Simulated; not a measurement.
# Angle-resolved view of the (001) face of In (6-atom slab)

Wanted: the bands by layer, the work function or ionisation potential, and valence spectra of the (001) face of In (6-atom slab). Spin–orbit coupling is left out of the bands unless a step names it.

Calculated with an electronic-structure code; DFT, PBEsol, plane-wave PAW, default files, scalar-relativistic.

**1. Set-up**

The structure is tetragonal, space group I4/mmm (No. 139). Conventional cell: a = 3.251 Å, b = 3.251 Å, c = 4.947 Å, α = 90.00°, β = 90.00°, γ = 90.00°. In has 12 In at 3.25 to 3.38 Å nearest.

**2. The crystal that the slab is cut from**

The crystal itself, as given and without relaxation, is the reference for what the surface changes.

File input.yaml:

```yaml
crystal:
  lattice:
    - [-1.62547, 1.62547, 2.4737]
    - [1.62547, -1.62547, 2.4737]
    - [1.62547, 1.62547, -2.4737]
  atoms:
    - { symbol: In, position: [0.0, 0.0, 0.0] }
kpoints:
  mp_grid: { grid: [10, 10, 10] }
scf:
  occupations: { method: fermi_dirac, width: 0.05 }
  n_extra_bands: 4
hamiltonian:
  xc: pbesol
  pseudopotentials: { kind: paw }
output:
  forces: true
  stress: true
```

On the command line:

```console
dft run input.yaml --threads 4 --pin off --max-ram 10240MiB --backend cpu --events-out ev --progress --plain --runs-dir out
```

Numbers of over 12 decimals in the logs are rounded to 6 here.

The program printed:

```text
scf.n_extra_bands = 4 over 7 filled bands (N_el = 13.0): the run solves 11 bands
Engine: dft, x86_64-unknown-linux-gnu
Pseudopotentials: kind: paw
Pseudopotential: In, paw, valence charge 13, recommended cutoff 420 eV (normal), In.paw
Functional definition: PBEsol
  exchange = pbesol_x
  correlation = pbesol_c
Crystal: 1 atoms, lattice volume = 26.144 Å³
Basis set: ecut = 420 eV, 533 PW (Γ), exchange–correlation on 48×48×48 points (8 copies of the dense FFT grid, shifted against one another)
Bands: 11, of which v1, the nominal top of the filled ones, is band 7 counted from 1 (6 counted from 0)
Symmetry: 16 space group operations
Space group: I4/mmm (ITA 139), of the structure as read, at distance tolerance 3.0e-5 Å
k-points: 102 of 1000
Non-local potential: In, projectors of the file, l = 0: 2, l = 1: 2, l = 2: 2, l = 3: 2
PAW form: soft (Blöchl's): semilocal exchange-correlation on the pseudo side does not see the compensation charge
PAW frozen core: In, regenerated for the run's functional, and the local potential with it (the file was generated under x = pbe(κ = 0.804, μ = 0.219515), c = pbe(β = 0.066725))
PAW one-centre angular grid: In, 590 points (default); XC on 64 Gauss nodes
Initial density: superposition of atomic densities (neutral atoms: chi_scale 0, normalization atom), corrected by the library's trained network
Initial wavefunctions: pseudopotential atomic-orbital guess
Functional: x = pbesol(κ = 0.804, μ = 0.123457), c = pbesol(β = 0.046)
SCF iter   1: F=—  HF=-5525.414710 eV  |F-HF|=—  |Δ(HF+E_count)|=         —  Δρ=3.10e-3  dr2=2.43e-3  ethr=1.77e-3  ⟨swp⟩=5.3  Hψ=6702  notcnv=0
preconditioner: auto → none  [metal: Δε(μ)=0.063 eV  Ē_g=19.589 eV  σ=0.050 eV  W_gap=0.29  n_scr=8 (ndim 8)  ℏωp=26.2 eV  f_vac=0.000  D(μ)=0.41/eV (n_scr^D=0)  sad-step TF]
SCF iter   2: F=—  HF=-5525.413052 eV  |F-HF|=—  |Δ(HF+E_count)|=   1.66e-3  Δρ=1.24e-3  dr2=5.03e-4  ethr=1.87e-5  ⟨swp⟩=1.8  Hψ=2335  notcnv=0  defer=1
SCF iter   3: F=—  HF=-5525.412843 eV  |F-HF|=—  |Δ(HF+E_count)|=   2.09e-4  Δρ=3.51e-4  dr2=1.53e-5  ethr=3.87e-6  ⟨swp⟩=2.0  Hψ=1728  notcnv=0  defer=3
SCF iter   4: F=—  HF=-5525.412838 eV  |F-HF|=—  |Δ(HF+E_count)|=   4.81e-6  Δρ=6.94e-5  dr2=1.07e-6  ethr=1.18e-7  ⟨swp⟩=2.0  Hψ=1684  notcnv=0  defer=3
iter 5 did not close the SCF: its close was put off for the readings that it lacked (scf_convergence_deferred on its scf_iter line)
SCF iter   5: F=-5525.412837 eV  HF=-5525.412837 eV  |F-HF|=1.86e-9  |Δ(HF+E_count)|=   5.29e-7  Δρ=4.13e-6  dr2=4.54e-9  ethr=8.23e-9  ⟨swp⟩=2.0  Hψ=1703  notcnv=0  defer=3
SCF iter   6: F=-5525.412837 eV  HF=-5525.412837 eV  |F-HF|=8.64e-11  |Δ(HF+E_count)|=   1.97e-9  Δρ=1.29e-6  dr2=2.05e-10  ethr=3.49e-11  ⟨swp⟩=1.9  Hψ=3608  notcnv=0
SCF 1 converged in 6 iterations: F = -5525.412837 eV  dr2 = 2.05e-10
  greatest PAW one-centre occupation: 0.982 electrons in one spin orbital (limit 2), on the In atom at site 0 (counted from 0), in its partial waves of l = 2
SCF converged after 6 iterations
Free energy (F): -5525.412837 eV
Harris-Foulkes:  -5525.412837 eV  (|F-HF|=8.64e-11)
Internal energy: -5525.409493 eV  (E = F + TS)
E sigma→0 (E₀):  -5525.411165 eV
Entropy (-TS):   -0.003344 eV (-3.344 meV/atom)
Fermi energy:    10.059994 eV
--- Per-component energies (eV) ---
  E_band       = -24.718072
  E_kinetic    = 241.591652
  E_local      = -1075.685252  (includes V_loc(G=0)·N_el)
  E_nonlocal   = 367.364232
  E_hartree    = 420.491564
  E_xc         = -214.109950
  E_vxc        = -100.486810  (∫ρ·V_xc dr)
  E_paw        = -4081.330519  (= ΣΔE_a)
  E_vpaw       = -298.484731  (= ΣTr[D̂ρ^β])
  E_aug_tail   = 0.000025  (compensation charges beyond the density's cutoff)
  E_ewald      = -1183.967147
  E_core_change = 0.235902  (= ΣΔE_core)
  E_smearing   = -0.003344  (= −TS)
  E_closure    = -0.000000  (closes the sum)
  Σ components = -5525.412837   (vs F -5525.412837, Δ=0.00e0)
--- Forces (eV/Å), atoms counted from 1 ---
  atom   1  In    -0.00000000     0.00000000     0.00000000
  max |Σ_I F_I| component: 4.01e-32 eV/Å
--- Stress (GPa, compression-positive) ---
       -0.051475      -0.000000      -0.000000
       -0.000000      -0.051475       0.000000
       -0.000000       0.000000      -2.799121
  P = ⅓ Tr σ = -0.9674 GPa (-9.674 kbar)
```

Run time: 1.5 s. Hardware: 4 threads of Intel Xeon Platinum 8488C (Sapphire Rapids), shared host; peak memory 0.37 GiB.

This step gave:

- free energy: -5525.4128 eV
- energy at zero smearing: -5525.4112 eV
- smearing term TS: 0.003344 eV
- Fermi energy: 10.06 eV
- symmetry operations: 16
- pressure: -0.9674 GPa

The run ends at a pressure of -0.97 GPa.

**3. Relaxation**

System of this step: In. The cell holds 6 atoms: 6 In. Cell: a = 3.251 Å, b = 3.251 Å, c = 28.369 Å, α = 90.0°, β = 90.0°, γ = 90.0°. It derives from In. How the cell was made: stoichiometric; both faces alike. Regions: L1, 1 atom (1 In); L2, 1 atom (1 In); L3, 1 atom (1 In); mid, 1 atom (1 In); rest, 2 atoms (2 In). Vacuum lies along c.

The cut or typed positions aren't at rest, and spectra shift with geometry, so the relaxation comes first. 2 atoms are held to stand for the bulk.

File input.yaml:

```yaml
crystal:
  lattice:
    - [3.25094, 0.0, 0.0]
    - [0.0, 3.25094, 0.0]
    - [0.0, 0.0, 28.3685]
  atoms:
    - { symbol: In, position: [1.0, 1.0, 0.717997074] }
    - { symbol: In, position: [0.5, 0.5, 0.630798245] }
    - { symbol: In, position: [1.0, 1.0, 0.543599415] }
    - { symbol: In, position: [0.5, 0.5, 0.456400585] }
    - { symbol: In, position: [1.0, 1.0, 0.369201755] }
    - { symbol: In, position: [0.5, 0.5, 0.282002926] }
kpoints:
  mp_grid: { grid: [10, 10, 1] }
scf:
  occupations: { method: fermi_dirac, width: 0.05 }
  n_extra_bands: 8
hamiltonian:
  xc: pbesol
  pseudopotentials: { kind: paw }
output:
  forces: true
  write_potential: true
  volumetric_format: []
relax:
  f_tol: 0.03
  max_steps: 45
  constraints: [{ sites: [2, 3] }]
```

The program printed:

```text
[...]
Crystal: 6 atoms, lattice volume = 299.816 Å³
Basis set: ecut = 420 eV, 5927 PW (Γ), exchange–correlation on 48×48×384 points (8 copies of the dense FFT grid, shifted against one another)
Bands: 47, of which v1, the nominal top of the filled ones, is band 39 counted from 1 (38 counted from 0)
Symmetry: 16 space group operations
[...]
k-points: 21 of 100
[...]
SCF iter   1: F=—  HF=-33151.827465 eV  |F-HF|=—  |Δ(HF+E_count)|=         —  Δρ=2.24e-3  dr2=5.67e-2  ethr=1.77e-3  ⟨swp⟩=7.1  Hψ=4020  notcnv=0  defer=3
[...]
SCF iter   6: F=-33151.811244 eV  HF=-33151.811244 eV  |F-HF|=2.00e-7  |Δ(HF+E_count)|=   1.14e-6  Δρ=8.35e-6  dr2=8.19e-7  ethr=1.26e-8  ⟨swp⟩=8.8  Hψ=8478  notcnv=0
SCF 1 converged in 6 iterations: F = -33151.811244 eV  dr2 = 8.19e-7
[...]
relax step   1: F+E_penalty+E_count = -33151.81124368 eV  Δ(F+E_penalty+E_count) = +0.000e0 eV  max|allowed force component| = 2.067e-1 eV/Å  Δτ_max = 0.0000 Å  (6 SCF iters, dr2 threshold 2.25e-5 eV, accepted)
[...]
iter 1 solved again at ethr=3.28e-5 eV; its pass at ethr=3.10e-3 eV (dr2=2.56e-2 eV) is discarded
[...]
SCF iter   6: F=-33151.873216 eV  HF=-33151.873217 eV  |F-HF|=8.87e-7  |Δ(HF+E_count)|=   5.65e-6  Δρ=1.08e-5  dr2=1.11e-6  ethr=3.42e-9  ⟨swp⟩=9.4  Hψ=8516  notcnv=0
SCF 2 converged in 6 iterations: F = -33151.873216 eV  dr2 = 1.11e-6
relax step   2: F+E_penalty+E_count = -33151.87321607 eV  Δ(F+E_penalty+E_count) = -6.197e-2 eV  max|allowed force component| = 1.248e-1 eV/Å  Δτ_max = 0.1946 Å  (6 SCF iters, dr2 threshold 2.67e-6 eV, accepted)
SCF iter   1: F=—  HF=-33151.875143 eV  |F-HF|=—  |Δ(HF+E_count)|=         —  Δρ=2.33e-3  dr2=1.24e-2  ethr=2.98e-4  ⟨swp⟩=7.9  Hψ=3603  notcnv=0  defer=18
[...]
SCF iter   6: F=-33151.873655 eV  HF=-33151.873656 eV  |F-HF|=3.94e-7  |Δ(HF+E_count)|=   4.59e-6  Δρ=7.12e-6  dr2=5.32e-7  ethr=1.25e-9  ⟨swp⟩=9.5  Hψ=8449  notcnv=0
SCF 3 converged in 6 iterations: F = -33151.873655 eV  dr2 = 5.32e-7
relax step   3: F+E_penalty+E_count = -33151.87365546 eV  Δ(F+E_penalty+E_count) = -4.394e-4 eV  max|allowed force component| = 1.567e-1 eV/Å  Δτ_max = 0.1923 Å  (6 SCF iters, dr2 threshold 9.73e-7 eV, accepted)
[...]
relax step   4: F+E_penalty+E_count = -33151.88539726 eV  Δ(F+E_penalty+E_count) = -1.174e-2 eV  max|allowed force component| = 2.393e-2 eV/Å  Δτ_max = 0.0767 Å  (5 SCF iters, dr2 threshold 8.94e-6 eV, accepted)
[...]
SCF iter   3: F=-33151.885403 eV  HF=-33151.885403 eV  |F-HF|=6.49e-8  |Δ(HF+E_count)|=   1.23e-6  Δρ=3.03e-6  dr2=7.53e-8  ethr=1.28e-10  ⟨swp⟩=8.4  Hψ=7569  notcnv=0
SCF 5 converged in 3 iterations: F = -33151.885403 eV  dr2 = 7.53e-8
relax step   5: F+E_penalty+E_count = -33151.88540283 eV  Δ(F+E_penalty+E_count) = -5.562e-6 eV  max|allowed force component| = 2.376e-2 eV/Å  Δτ_max = 0.0000 Å  (3 SCF iters, accepted)
NSCF: frozen V_eff on 21 k-points
the band table was solved once a step of the walk had ended and its energy, with any forces and stress, was formed, with the checks that follow a solve (4939 applications of the Hamiltonian). They found nothing against the state; the energy, forces and stress were not computed again (output.eigenvalues in the input reference)
WARN: The output density's exchange-correlation potential varies sharply where the density is thin. Do not read a vacuum level from v_tot or v_xc, or from such a field of the output density. On a cell that repeats whose density bears no net charge and no dipole along the vacuum's axis use v_es (v_loc + v_h of the components); under efield.dipole_correction with no amplitude use v_es + v_field, which holds any externa [...]
SCF converged after 3 iterations
Free energy (F): -33151.885403 eV
[...]
Internal energy: -33151.872440 eV  (E = F + TS)
E sigma→0 (E₀):  -33151.878921 eV
Entropy (-TS):   -0.012963 eV (-2.161 meV/atom)
Fermi energy:    3.413503 eV
[...]
--- Forces (eV/Å), atoms counted from 1 ---
  atom   1  In     0.00000000     0.00000000     0.02376233
  atom   2  In     0.00000000     0.00000000    -0.01239242
  atom   3  In     0.00000000     0.00000000    -0.11653029
  atom   4  In     0.00000000     0.00000000     0.11653029
  atom   5  In     0.00000000     0.00000000     0.01239242
  atom   6  In     0.00000000     0.00000000    -0.02376233
  max |Σ_I F_I| component: 0.00e0 eV/Å
--- Band table (eV; the first three rows and the last of 21) ---
  k-point 0: bands = [... 35 lower, -0.3294, 1.5362, 3.7197, 5.8522, 6.9984, 7.3207, 8.0091, 8.0091, ... 4 higher]
  k-point 1: bands = [... 35 lower, -0.1987, 1.7097, 3.8182, 5.8411, 6.4908, 6.9686, 7.0715, 7.5232, ... 4 higher]
  k-point 2: bands = [... 35 lower, 0.1738, 2.2102, 3.6079, 4.2924, 4.7434, 5.3833, 6.4098, 6.6209, ... 4 higher]
  k-point 20: bands = [... 35 lower, 1.8496, 1.8633, 1.8633, 2.2221, 2.2221, 2.9303, 2.9303, 4.0479, ... 4 higher]
--- Relaxed structure (5 steps of the walk, 5 accepted, 0 SCFs on fresh bases) ---
  F+E_penalty+E_count = -33151.88540283 eV   max|allowed force component| = 2.376e-2 eV/Å
  atoms:
    - { symbol: In, position: [1.0, 1.0, 0.707062] }
    - { symbol: In, position: [0.5, 0.5, 0.625499] }
    - { symbol: In, position: [1.0, 1.0, 0.543599415] }
    - { symbol: In, position: [0.5, 0.5, 0.456400585] }
    - { symbol: In, position: [1.0, 1.0, 0.374501] }
    - { symbol: In, position: [0.5, 0.5, 0.292938] }
```

Run time: 12 s. Hardware: 4 threads; peak memory 0.87 GiB.

The steps of the relaxation:

```
step  energy less that of the first step (eV)  largest force component (eV/Å)
   1                                   0.0000                          0.2067
   2                                  -0.0620                          0.1248
   3                                  -0.0624                          0.1567
   4                                  -0.0742                          0.0239
   5                                  -0.0742                          0.0238
```

Forces are held to the 16 operations that the run works with; a distortion that breaks them can't arise in this run.

The atoms that moved most (Å):

```
atom     dx     dy      dz  length
 In1  0.000  0.000  -0.310   0.310
 In6  0.000  0.000   0.310   0.310
 In5  0.000  0.000   0.150   0.150
 In2  0.000  0.000  -0.150   0.150
```

The relaxed structure:

```xyz
6
Lattice="3.2509 0.0000 0.0000 0.0000 3.2509 0.0000 0.0000 0.0000 28.3685" Properties=species:S:1:pos:R:3
In    3.2509    3.2509   20.0583
In    1.6255    1.6255   17.7445
In    3.2509    3.2509   15.4211
In    1.6255    1.6255   12.9474
In    3.2509    3.2509   10.6240
In    1.6255    1.6255    8.3102
```

Numbers from this step:

```
free energy               : -33151.8854 eV
energy at zero smearing   : -33151.8789 eV
smearing term TS          : 0.01296 eV
Fermi energy              : 3.414 eV
work function, upper face : 3.948 eV
work function, lower face : 3.948 eV
```

The relaxation ends 12 meV an atom lower, with a largest force component of 0.024 eV/Å on the free atoms.

**4. Bands by layer**

This is the main run. States are solved along the surface zone's path and weighed by where they lie along the normal, since photoemission sees the top layers.

File input.yaml:

```yaml
crystal:
  lattice:
    - [3.25094, 0.0, 0.0]
    - [0.0, 3.25094, 0.0]
    - [0.0, 0.0, 28.3685]
  atoms:
    - { symbol: In, position: [1.0, 1.0, 0.7070620502] }
    - { symbol: In, position: [0.5, 0.5, 0.6254994586] }
    - { symbol: In, position: [1.0, 1.0, 0.543599415] }
    - { symbol: In, position: [0.5, 0.5, 0.456400585] }
    - { symbol: In, position: [1.0, 1.0, 0.3745005414] }
    - { symbol: In, position: [0.5, 0.5, 0.2929379498] }
kpoints:
  mp_grid: { grid: [12, 12, 1] }
scf:
  occupations: { method: fermi_dirac, width: 0.05 }
  n_extra_bands: 10
hamiltonian:
  xc: pbesol
  pseudopotentials: { kind: paw }
output:
  forces: true
  write_potential: true
  volumetric_format: []
  efg: { contact_densities: true }
  dos:
    projected: true
    de: 0.05
    e_range: [-30, 12]
    method: { smearing: { sigma: 0.15, scheme: gaussian } }
  eigenstates:
    kpoints:
      - [0.5, 0.5, 0.0]
      - [0.475, 0.475, 0.0]
      - [0.45, 0.45, 0.0]
      - [0.425, 0.425, 0.0]
      - [0.4, 0.4, 0.0]
      - [0.375, 0.375, 0.0]
      # [... 40 more points ...]
      - [0.5, 0.42857143, 0.0]
      - [0.5, 0.46428571, 0.0]
    e_range: [-8.0, 4.0]
    unfold:
      supercell_matrix: [[1, 0, 0], [0, 1, 0], [0, 0, 1]]
      layers:
        axis: 3
        edges: [0.151936, 0.41545, 0.41555, 0.584449, 0.584549, 0.848064]
```

The program printed:

```text
[...]
In: output.efg is read without spin–orbit coupling, which moves field gradients at and beside such atoms by some per cent and up to a factor of two; PAW files take it under magnetization.noncollinear and magnetization.spin_orbit
[...]
Crystal: 6 atoms, lattice volume = 299.816 Å³
Basis set: ecut = 420 eV, 5927 PW (Γ), exchange–correlation on 48×48×384 points (8 copies of the dense FFT grid, shifted against one another)
Bands: 49, of which v1, the nominal top of the filled ones, is band 39 counted from 1 (38 counted from 0)
Symmetry: 16 space group operations
[...]
k-points: 28 of 144
[...]
SCF iter   1: F=—  HF=-33151.872010 eV  |F-HF|=—  |Δ(HF+E_count)|=         —  Δρ=2.37e-3  dr2=2.81e-2  ethr=1.77e-3  ⟨swp⟩=7.0  Hψ=5612  notcnv=0  defer=7
[...]
SCF iter   7: F=-33151.859461 eV  HF=-33151.859461 eV  |F-HF|=1.17e-9  |Δ(HF+E_count)|=   9.60e-8  Δρ=9.98e-7  dr2=4.16e-9  ethr=4.43e-11  ⟨swp⟩=8.8  Hψ=9165  notcnv=0
SCF 1 converged in 7 iterations: F = -33151.859461 eV  dr2 = 4.16e-9
[...]
SCF converged after 7 iterations
an eigenvalue changed by more than its tolerance at an iteration that met the thresholds in force, so the SCF went on 1 time: the last check found none over its tolerance
Free energy (F): -33151.859461 eV
[...]
Internal energy: -33151.839975 eV  (E = F + TS)
E sigma→0 (E₀):  -33151.849718 eV
Entropy (-TS):   -0.019486 eV (-3.248 meV/atom)
Fermi energy:    3.424182 eV
[...]
--- Forces (eV/Å), atoms counted from 1 ---
  atom   1  In     0.00000000     0.00000000     0.02141433
  atom   2  In     0.00000000     0.00000000    -0.05051263
  atom   3  In     0.00000000     0.00000000    -0.11413224
  atom   4  In     0.00000000     0.00000000     0.11413224
  atom   5  In     0.00000000     0.00000000     0.05051263
  atom   6  In     0.00000000     0.00000000    -0.02141433
  max |Σ_I F_I| component: 3.47e-18 eV/Å
--- PAW observables at the nuclei: V_zz in 10²¹ V/m², potentials from the cell's mean, atoms counted from 1 ---
  atom   1  In V_zz =    +5.425454   η = 0.0000   by run symmetry: allowed
            electrostatic potential = -7931.883683 V   contact ρ = 1131440.115215 e/Å³
  atom   2  In V_zz =    +1.170372   η = 0.0000   by run symmetry: allowed
            electrostatic potential = -7931.869344 V   contact ρ = 1131412.958753 e/Å³
  atom   3  In V_zz =    +1.898563   η = 0.0000   by run symmetry: allowed
            electrostatic potential = -7931.872195 V   contact ρ = 1131424.103808 e/Å³
  atom   4  In V_zz =    +1.898563   η = 0.0000   by run symmetry: allowed
            electrostatic potential = -7931.872195 V   contact ρ = 1131424.103808 e/Å³
  atom   5  In V_zz =    +1.170372   η = 0.0000   by run symmetry: allowed
            electrostatic potential = -7931.869344 V   contact ρ = 1131412.958753 e/Å³
  atom   6  In V_zz =    +5.425454   η = 0.0000   by run symmetry: allowed
            electrostatic potential = -7931.883683 V   contact ρ = 1131440.115215 e/Å³
--- Band table (eV; the first three rows and the last of 28) ---
  k-point 0: bands = [... 35 lower, -0.3353, 1.5312, 3.7160, 5.8483, 6.9978, 7.3241, 8.0112, 8.0112, ... 6 higher]
  k-point 1: bands = [... 35 lower, -0.2442, 1.6520, 3.7873, 5.8620, 6.8448, 7.0732, 7.2164, 7.5440, ... 6 higher]
  k-point 2: bands = [... 35 lower, 0.0214, 2.0062, 3.8530, 5.0000, 5.1335, 6.1061, 6.4778, 7.2247, ... 6 higher]
  k-point 27: bands = [... 35 lower, 1.8401, 1.8588, 1.8588, 2.2098, 2.2098, 2.9233, 2.9233, 4.0412, ... 6 higher]
```

Elapsed: 12 s, on 4 threads; peak memory 1 GiB.

This step gave:

| Item | Value |
| --- | --- |
| free energy | -33151.8595 eV |
| energy at zero smearing | -33151.8497 eV |
| smearing term TS | 0.01949 eV |
| Fermi energy | 3.424 eV |
| zero of energy | Fermi level |
| share of occupied states in no projected shell | 0.0016 of the occupied states in the window |
| DOS at the Fermi level | 2.469 states/eV/cell |
| work function, upper face | 3.943 eV |
| work function, lower face | 3.943 eV |

(Part 1 of 2 ends here.)

[Logs are printed without paths, hosts, clocks, repeated set-up lines and the standing remarks that a program may print on its own settings, such as how far it seeks lower states.]

[Hosts, paths, dates, database ids (printed as entryN), source tags and the programs' standing remarks are cut or masked in the printed files.]

[Maps of the electrostatic potential energy from the program leave out the sawtooth potential of an applied field or a dipole correction, so their vacuum need not be flat; work functions include it.]
